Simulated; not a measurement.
**P (Cmce, 4 atoms in the cell): zone-centre modes under pressure**

Wanted: Grüneisen parameters and pressure coefficients of the modes of P (Cmce, 4 atoms in the cell).

Main program and level: unnamed code; DFT PBE+D3(BJ), scalar-relativistic, plane waves, PAW; PAW set soft_1.

Experimental background.

“Surface Structure Determination of Black Phosphorus Using Photoelectron Diffraction” (2015, arxiv:1511.02668) quotes from earlier work for P, orthorhombic black phosphorus (A17) (bulk, earlier literature): lattice constant a (bulk a) 3.313 Å [literature value (Cartz et al.) used as starting model]; lattice constant b (bulk b (stacking direction)) 10.473 Å [literature value (Cartz et al.) used as starting model]; lattice constant c (bulk c) 4.374 Å [literature value (Cartz et al.) used as starting model].

For P, orthorhombic black phosphorus (bulk crystal grown by vapour transport with SnI4/Sn mineralizer), “Revisiting the Growth of Black Phosphorus in Sn-I Assisted Reactions” (2019, pmc:6362402) gives, by Raman spectroscopy, 532 nm laser: Raman mode (A_g^1) about 361 cm⁻¹; Raman mode (A_g^2) about 466 cm⁻¹.

Most raw output is cut from this account.

### Step 1. Set-up

The structure is orthorhombic, space group Cmce (No. 64). The conventional cell has a = 3.316 Å, b = 10.484 Å, c = 4.379 Å, α = 90.00°, β = 90.00°, γ = 90.00°. P has 3 P at 2.22 to 2.24 Å nearest.

### Step 2. Bringing the structure to rest

The cell and atoms are relaxed, since residual forces and stress would shift the frequencies.

input.yaml reads:

```yaml
crystal:
  lattice:
    - [1.6582, -5.242, 0.0]
    - [1.6582, 5.242, 0.0]
    - [0.0, 0.0, 4.3793]
  atoms:
    - { symbol: P, position: [0.89838, 0.10162, 0.08068] }
    - { symbol: P, position: [0.60162, 0.39838, 0.58068] }
    - { symbol: P, position: [0.10162, 0.89838, 0.91932] }
    - { symbol: P, position: [0.39838, 0.60162, 0.41932] }
kpoints:
  mp_grid: { grid: [12, 12, 8] }
hamiltonian:
  xc: pbe
  dispersion: d3bj
  pseudopotentials: { kind: paw, paw: { folder: soft_1 } }
scf:
  occupations: { method: gaussian, width: 0.01 }
output:
  forces: true
  stress: true
  eigenvalues: true
  write_density: true
  write_potential: true
  elf: true
  volumetric_format: npy
relax:
  adjacent_minimum: "off"
  f_tol: 0.005
  max_steps: 80
  cell: { stress_tol: 0.05 }
```

The run is started by

```sh
$ dft run input.yaml --threads 4 --pin off --max-ram 16384MiB --backend cpu --events-out ev --progress --plain --runs-dir out
```

The job ended after 16 s (4 threads of Intel Xeon 6975P-C (Granite Rapids), shared host; peak memory 0.6 GiB).

The steps of the relaxation:

```
step  energy less that of the first step (eV)  largest force component (eV/Å)  pressure (GPa)  volume (Å³)
   1                                   0.0000                          0.1147           -1.11        76.13
   2                                  -0.0241                          0.0664            0.64        70.48
   3                                  -0.0337                          0.0363            0.17        71.18
   4                                  -0.0356                          0.0467            0.12        70.84
   5                                  -0.0357                          0.0550           -0.31        70.64
   6                                  -0.0362                          0.0076            0.03        70.43
   7                                  -0.0362                          0.0010            0.01        70.44
  8*                                  -0.0361                          0.0010            0.01        70.44
```

Relaxation steps marked * repeat the geometry before them on a plane-wave basis chosen anew for their cell, so energy and pressure can jump there.

The run keeps the 8 symmetry operations that it works with, so distortions that break them were not tested.

```
conventional cell, symmetrised  before   after  change
                         a (Å)   3.316   3.322  +0.2 %
                         b (Å)  10.484  10.196  -2.7 %
                         c (Å)   4.379   4.159  -5.0 %
              volume (Å³/atom)   19.03   17.61  -7.5 %
```

The atoms that moved most (Å, as changes of fractional coordinates times the final cell):

```
atom     dx      dy      dz  length
  P4  0.000   0.049   0.038   0.062
  P1  0.000   0.049  -0.038   0.062
  P2  0.000  -0.049  -0.038   0.062
  P3  0.000  -0.049   0.038   0.062
```

Numbers from this step:

```yaml
pressure: 0.009182 GPa
volume_per_atom: 17.61 Å³
gap_on_the_k_mesh: 0 eV
```

ELF in the bc plane of the conventional cell at fractional x = 0.000, with atoms of P within 0.2 Å of it. It is the smooth field of the valence electrons, not physical close to the nuclei.

Ten even steps from '_' (0.02) to '@' (0.95), each cell a mean:
```
%%%%####@@@@##::____..::::..______________..**@@**..__--%%
****%%@@@@%%==..__::--====--..____________..==##++....--**
--::==++++--..__::==++++++++--::::======..__..==++++++++==
..____________::**##--..::++****##%%@@@@**::__..--==++==::
______________--%%%%--__..**%%%%%%##%%@@@@++..__..::::::..
____....______--%%@@##--==%%@@%%++..--%%@@**..____________
..::----::..__..**@@@@@@%%%%####--____**%%++..____________
::==++++==--..__::**%%##**++==++==----++++::____..::......
++++==--++**==..__..::::......--++++++==::__..==####**++==
##++..__--####--______________..------..____==%%@@@@%%%%##
@@##::__++@@%%--________________......____..**@@@@**--##@@
```
Columns run along b (10.2 Å), rows up along c (4.2 Å), edges of the conventional cell, whose origin can differ from the input's. Atoms in or near the plane, at fractional coordinates: P at (0.11, 0.07), P at (0.39, 0.57), P at (0.89, 0.93), P at (0.61, 0.43).

Valence density in the bc plane of the conventional cell at fractional x = 0.000, with atoms of P within 0.2 Å of it. It is the smooth field of the valence electrons, not physical close to the nuclei.

Values in e/Å³, 6 rows by 16 columns, each cell a mean:
```
0.54 0.58 0.57 0.23 0.08 0.15 0.23 0.15 0.08 0.08 0.07 0.06 0.22 0.55 0.26 0.63
0.16 0.15 0.14 0.07 0.13 0.42 0.53 0.42 0.21 0.23 0.20 0.09 0.11 0.35 0.51 0.35
0.07 0.08 0.07 0.06 0.23 0.59 0.25 0.68 0.64 0.59 0.63 0.28 0.08 0.12 0.17 0.12
0.12 0.22 0.18 0.08 0.15 0.50 0.59 0.54 0.63 0.33 0.49 0.34 0.07 0.06 0.08 0.07
0.35 0.52 0.48 0.19 0.07 0.12 0.16 0.14 0.28 0.49 0.42 0.16 0.08 0.17 0.23 0.20
0.69 0.33 0.51 0.36 0.07 0.06 0.08 0.07 0.10 0.17 0.14 0.07 0.18 0.59 0.59 0.64
```
Columns run along b (10.2 Å), rows up along c (4.2 Å), edges of the conventional cell, whose origin can differ from the input's. Atoms in or near the plane, at fractional coordinates: P at (0.11, 0.07), P at (0.39, 0.57), P at (0.89, 0.93), P at (0.61, 0.43).

Electrostatic potential energy in the bc plane of the conventional cell at fractional x = 0.000, with atoms of P within 0.2 Å of it. With pseudopotentials it is smooth inside the atoms' cores, unlike the true potential.

Values in eV, 6 rows by 16 columns, each cell a mean:
```
  1 -16  -9   9  11   9   7   9  11  11  11  12   7 -26 -41 -21
  9   9  10  12   9  -8 -23  -5   8   7   9  11  10  -1 -13   1
 11  11  11  12   7 -26 -41 -22  -2 -26 -18   7  11  10   9  10
 10   8   8  11  10  -3 -18  -2 -10 -40 -35   2  12  11  11  11
  1 -21 -15   7  12  11   9  10   5 -11  -6   8  12  10   7   9
-11 -41 -35   2  11  11  11  11  10   9  10  11  10 -10 -28  -8
```
Columns run along b (10.2 Å; values clipped at the 3rd and 97th percentile), rows up along c (4.2 Å), edges of the conventional cell, whose origin can differ from the input's. Atoms in or near the plane, at fractional coordinates: P at (0.11, 0.07), P at (0.39, 0.57), P at (0.89, 0.93), P at (0.61, 0.43).

In this step the volume went from 19.03 to 17.61 Å³/atom.

### Step 3. Relaxation

The relaxation is repeated from its end, on the mesh and smearing that suit the cell and gap now reached.

input.yaml, the sections that differ from step 2:

```yaml
crystal:
  lattice:
    - [1.6611301645, -5.0978980724, 0.0]
    - [1.6611301645, 5.0978980724, 0.0]
    - [0.0, 0.0, 4.1591560305]
  atoms:
    - { symbol: P, position: [0.893556734, 0.106443266, 0.0716418439] }
    - { symbol: P, position: [0.606443266, 0.393556734, 0.5716418439] }
    - { symbol: P, position: [0.106443266, 0.893556734, 0.9283581561] }
    - { symbol: P, position: [0.393556734, 0.606443266, 0.4283581561] }
kpoints:
  mp_grid: { grid: [14, 14, 10] }
scf:
  occupations: { method: gaussian, width: 0.1 }
output:
  forces: true
  stress: true
  eigenvalues: true
# hamiltonian, relax: as in step 2
```

Wall time 11 s (4 threads); peak memory 0.68 GiB.

Little changed from the start: no atom moved by 0.005 Å and no cell edge by 0.1 %.

Numbers from this step:

```
pressure        : -0.002348 GPa
volume per atom : 17.63 Å³
```

In this step the volume went from 17.61 to 17.63 Å³/atom.

### Step 4. Tight relaxation

Phonons need small forces and stress, so the relaxation is finished with tight tolerances on 16×16×12 k points.

input.yaml reads:

```yaml
crystal:
  lattice:
    - [1.6617393769, -5.0964912499, 0.0]
    - [1.6617393769, 5.0964912499, 0.0]
    - [0.0, 0.0, 4.1631923519]
  atoms:
    - { symbol: P, position: [0.8935851553, 0.1064148447, 0.0718141844] }
    - { symbol: P, position: [0.6064148447, 0.3935851553, 0.5718141844] }
    - { symbol: P, position: [0.1064148447, 0.8935851553, 0.9281858156] }
    - { symbol: P, position: [0.3935851553, 0.6064148447, 0.4281858156] }
kpoints:
  mp_grid: { grid: [16, 16, 12] }
hamiltonian:
  xc: pbe
  dispersion: d3bj
  pseudopotentials: { kind: paw, paw: { folder: soft_1 } }
scf:
  occupations: { method: methfessel_paxton, width: 0.2 }
output:
  forces: true
  stress: true
  eigenvalues: true
relax:
  adjacent_minimum: "off"
  f_tol: 0.001
  max_steps: 60
  cell: { stress_tol: 0.01 }
```

Elapsed: 22 s, on 4 threads; peak memory 0.8 GiB.

Little changed from the start: no atom moved by 0.005 Å and no cell edge by 0.1 %.

This step gave:

```yaml
pressure: 8.97e-4 GPa
volume_per_atom: 17.64 Å³
```

The largest force component left is 0.098 meV/Å and the pressure is 0.001 GPa, within the tolerances set. The cell now holds 17.64 Å³/atom.

### Step 5. Zone-centre response at rest

The force constants come from the linear response of the density to a displacement.

The modes at rest are the reference of the series.

input.yaml, the sections that differ from step 4:

```yaml
crystal:
  lattice:
    - [1.6611789412, -5.0982899034, 0.0]
    - [1.6611789412, 5.0982899034, 0.0]
    - [0.0, 0.0, 4.1666815519]
  atoms:
    - { symbol: P, position: [0.8936359544, 0.1063640456, 0.0719509599] }
    - { symbol: P, position: [0.6063640456, 0.3936359544, 0.5719509599] }
    - { symbol: P, position: [0.1063640456, 0.8936359544, 0.9280490401] }
    - { symbol: P, position: [0.3936359544, 0.6063640456, 0.4280490401] }
output:
  eigenvalues: true
phonons:
  method: dfpt
# kpoints, hamiltonian, scf: as in step 4
# relax: removed
```

Run time: 46 s. Hardware: 4 threads; peak memory 2.7 GiB.

Numbers from this step:

- sum-rule residual before enforcement: 8.46e-6 eV/Å²
- point group: mmm
- highest optical mode at the zone centre (no LO-TO term): 462.0 cm⁻¹
- lowest optical zone-centre mode: 89.12 cm⁻¹

Patterns of degenerate modes are one choice out of their space. Modes at Γ:

```
mode  frequency (cm⁻¹)  symmetry
   1               0.0  acoustic
   2               0.0  acoustic
   3               0.0  acoustic
   4              89.1       B1u
   5             181.0       B1g
   6             217.1       B3g
   7             365.0        Ag
   8             402.4       B3g
   9             415.7        Au
  10             421.5       B2g
  11             447.7        Ag
  12             462.0       B2u
```

Displacements in mode 4 (89.1 cm⁻¹), the largest set to 1:
```
P1   0.00  1.00  0.00
P2   0.00 -1.00  0.00
P3   0.00  1.00  0.00
P4   0.00 -1.00  0.00
```

Displacements in mode 5 (181.0 cm⁻¹), the largest set to 1:
```
P1   1.00  0.00  0.00
P2  -1.00  0.00  0.00
P3  -1.00  0.00  0.00
P4   1.00  0.00  0.00
```

Before it was imposed, the acoustic sum rule was missed by 8.5e-6 eV/Å². Small misses are needed for a sound result but don't prove that mesh and cutoff are converged. The lowest optical mode is real, 89.1 cm⁻¹.

### Step 6. A member of the series: 1.06 times the volume at rest

The cell is set to 1.06 times the volume at rest, and shape and atoms relax at that volume.

input.yaml, the sections that differ from step 5:

```yaml
crystal:
  lattice:
    - [1.669811988, -5.21608453, 0.0]
    - [1.669811988, 5.21608453, 0.0]
    - [0.0, 0.0, 4.2946217929]
  atoms:
    - { symbol: P, position: [0.8957793563, 0.1042206437, 0.0757345496] }
    - { symbol: P, position: [0.6042206437, 0.3957793563, 0.5757345496] }
    - { symbol: P, position: [0.1042206437, 0.8957793563, 0.9242654504] }
    - { symbol: P, position: [0.3957793563, 0.6042206437, 0.4242654504] }
output:
  forces: true
  stress: true
  eigenvalues: true
relax:
  adjacent_minimum: "off"
  f_tol: 0.001
  max_steps: 60
  cell: { stress_tol: 0.01, fix: [volume] }
# kpoints, hamiltonian, scf: as in step 5
# phonons: removed
```

It took 22 s on 4 threads; peak memory 0.84 GiB; 84 s of CPU time.

The steps of the relaxation:

```
step  energy less that of the first step (eV)  largest force component (eV/Å)  pressure (GPa)  volume (Å³)
   1                                   0.0000                          0.1213           -2.46        74.81
   2                                  -0.0037                          0.0819           -1.80        74.81
   3                                  -0.0048                          0.0110           -1.37        74.81
   4                                  -0.0049                          0.0068           -1.34        74.81
   5                                  -0.0050                          0.0008           -1.35        74.81
  6*                                  -0.0050                          0.0008           -1.35        74.81
```

Relaxation steps marked * repeat the geometry before them on a plane-wave basis chosen anew for their cell, so energy and pressure can jump there.

The run keeps the 8 symmetry operations that it works with, so distortions that break them were not tested.

```
conventional cell, symmetrised  before   after  change
                         a (Å)   3.340   3.317  -0.7 %
                         b (Å)  10.432  10.458  +0.2 %
                         c (Å)   4.295   4.313  +0.4 %
              volume (Å³/atom)   18.70   18.70  +0.0 %
```

The atoms that moved most (Å, as changes of fractional coordinates times the final cell):

```
atom     dx      dy      dz  length
  P1  0.000  -0.012   0.007   0.014
  P3  0.000   0.012  -0.007   0.014
  P4  0.000  -0.012  -0.007   0.014
  P2  0.000   0.012   0.007   0.014
```

The relaxed structure:

```cif
data_structure
_symmetry_space_group_name_H-M 'P 1'
_symmetry_Int_Tables_number 1
_cell_length_a 5.4859
_cell_length_b 5.4859
_cell_length_c 4.3127
_cell_angle_alpha 90.000
_cell_angle_beta 90.000
_cell_angle_gamma 144.802
_cell_volume 74.81
loop_
_atom_site_label
_atom_site_type_symbol
_atom_site_fract_x
_atom_site_fract_y
_atom_site_fract_z
_atom_site_occupancy
P1 P 0.89690 0.10310 0.07742 1
P2 P 0.60310 0.39690 0.57742 1
P3 P 0.10310 0.89690 0.92258 1
P4 P 0.39690 0.60310 0.42258 1
```

This step gave:

```
pressure        : -1.350 GPa
volume per atom : 18.70 Å³
```

The largest force component left is 0.79 meV/Å, at a pressure of -1.35 GPa.

### Step 7. Modes of this member: 1.06 times the volume at rest

The zone-centre modes follow for 1.06 times the volume at rest.

input.yaml, the sections that differ from step 6:

```yaml
crystal:
  lattice:
    - [1.6586512351, -5.2291212052, 0.0]
    - [1.6586512351, 5.2291212052, 0.0]
    - [0.0, 0.0, 4.3127405693]
  atoms:
    - { symbol: P, position: [0.8969010229, 0.1030989771, 0.0774180246] }
    - { symbol: P, position: [0.6030989771, 0.3969010229, 0.5774180246] }
    - { symbol: P, position: [0.1030989771, 0.8969010229, 0.9225819754] }
    - { symbol: P, position: [0.3969010229, 0.6030989771, 0.4225819754] }
output:
  eigenvalues: true
phonons:
  method: dfpt
# kpoints, hamiltonian, scf: as in step 6
# relax: removed
```

Wall time 45 s (4 threads); peak memory 2.9 GiB.

This step gave:

```yaml
sum_rule_residual_before_enforcement: 8.41e-6 eV/Å²
highest_optical_mode_at_the_zone_centre_no_lo_to_term: 461.9 cm⁻¹
lowest_optical_zone_centre_mode: 102.0 cm⁻¹
```

Patterns of degenerate modes are one choice out of their space. Modes at Γ:

```
mode  frequency (cm⁻¹)  symmetry
   1               0.0  acoustic
   2               0.0  acoustic
   3               0.0  acoustic
   4             102.0       B1u
   5             183.8       B1g
   6             219.5       B3g
   7             351.8        Ag
   8             409.8       B3g
   9             414.5        Au
  10             421.9       B2g
  11             448.5        Ag
  12             461.9       B2u
```

The lowest optical mode is real, 102 cm⁻¹, and the highest lies at 461.9 cm⁻¹.

### Step 8. Relaxation of a member: 0.9 times the volume at rest

The cell is set to 0.9 times the volume at rest, and shape and atoms relax at that volume.

input.yaml, the sections that differ from step 7:

```yaml
crystal:
  lattice:
    - [1.6598331068, -4.9336891405, 0.0]
    - [1.6598331068, 4.9336891405, 0.0]
    - [0.0, 0.0, 3.8782656909]
  atoms:
    - { symbol: P, position: [0.8898263413, 0.1101736587, 0.0611704698] }
    - { symbol: P, position: [0.6101736587, 0.3898263413, 0.5611704698] }
    - { symbol: P, position: [0.1101736587, 0.8898263413, 0.9388295302] }
    - { symbol: P, position: [0.3898263413, 0.6101736587, 0.4388295302] }
output:
  forces: true
  stress: true
  eigenvalues: true
relax:
  adjacent_minimum: "off"
  f_tol: 0.001
  max_steps: 60
  cell: { stress_tol: 0.01, fix: [volume] }
# kpoints, hamiltonian, scf: as in step 7
# phonons: removed
```

Wall time 23 s (4 threads); peak memory 0.77 GiB.

The steps of the relaxation:

```
step  energy less that of the first step (eV)  largest force component (eV/Å)  pressure (GPa)  volume (Å³)
   1                                   0.0000                          0.1514            4.78        63.52
   2                                  -0.0043                          0.0837            4.01        63.52
   3                                  -0.0062                          0.0164            3.44        63.52
   4                                  -0.0063                          0.0218            3.22        63.52
   5                                  -0.0066                          0.0012            3.29        63.52
   6                                  -0.0066                          0.0003            3.28        63.52
  7*                                  -0.0066                          0.0003            3.28        63.52
```

Relaxation steps marked * repeat the geometry before them on a plane-wave basis chosen anew for their cell, so energy and pressure can jump there.

Forces are held to the 8 operations that the run works with; a distortion that breaks them can't arise in this run.

```
conventional cell, symmetrised  before  after  change
                         a (Å)   3.320  3.349  +0.9 %
                         b (Å)   9.867  9.871  +0.0 %
                         c (Å)   3.878  3.843  -0.9 %
              volume (Å³/atom)   15.88  15.88  -0.0 %
```

The atoms that moved most (Å, as changes of fractional coordinates times the final cell):

```
atom     dx      dy      dz  length
  P3  0.000  -0.009   0.011   0.014
  P2  0.000  -0.009  -0.011   0.014
  P1  0.000   0.009  -0.011   0.014
  P4  0.000   0.009   0.011   0.014
```

The relaxed structure:

```xyz
4
Lattice="1.6743 -4.9353 0.0000 1.6743 4.9353 0.0000 0.0000 0.0000 3.8435" Properties=species:S:1:pos:R:3 pbc="T T T"
P     1.6743   -3.8385    0.2240
P     1.6743   -1.0968    2.1458
P     1.6743    3.8385    3.6194
P     1.6743    1.0968    1.6977
```

Numbers from this step:

| Item | Value |
| --- | --- |
| pressure | 3.285 GPa |
| volume per atom | 15.88 Å³ |

The largest force component left is 0.32 meV/Å, at a pressure of 3.28 GPa.

(Continued in part 2 of 2.)

[Logs are printed without paths, hosts, clocks, repeated set-up lines and the standing remarks that a program may print on its own settings, such as how far it seeks lower states.]

[Hosts, paths, dates, database ids (printed as entryN), source tags and the programs' standing remarks are cut or masked in the printed files.]
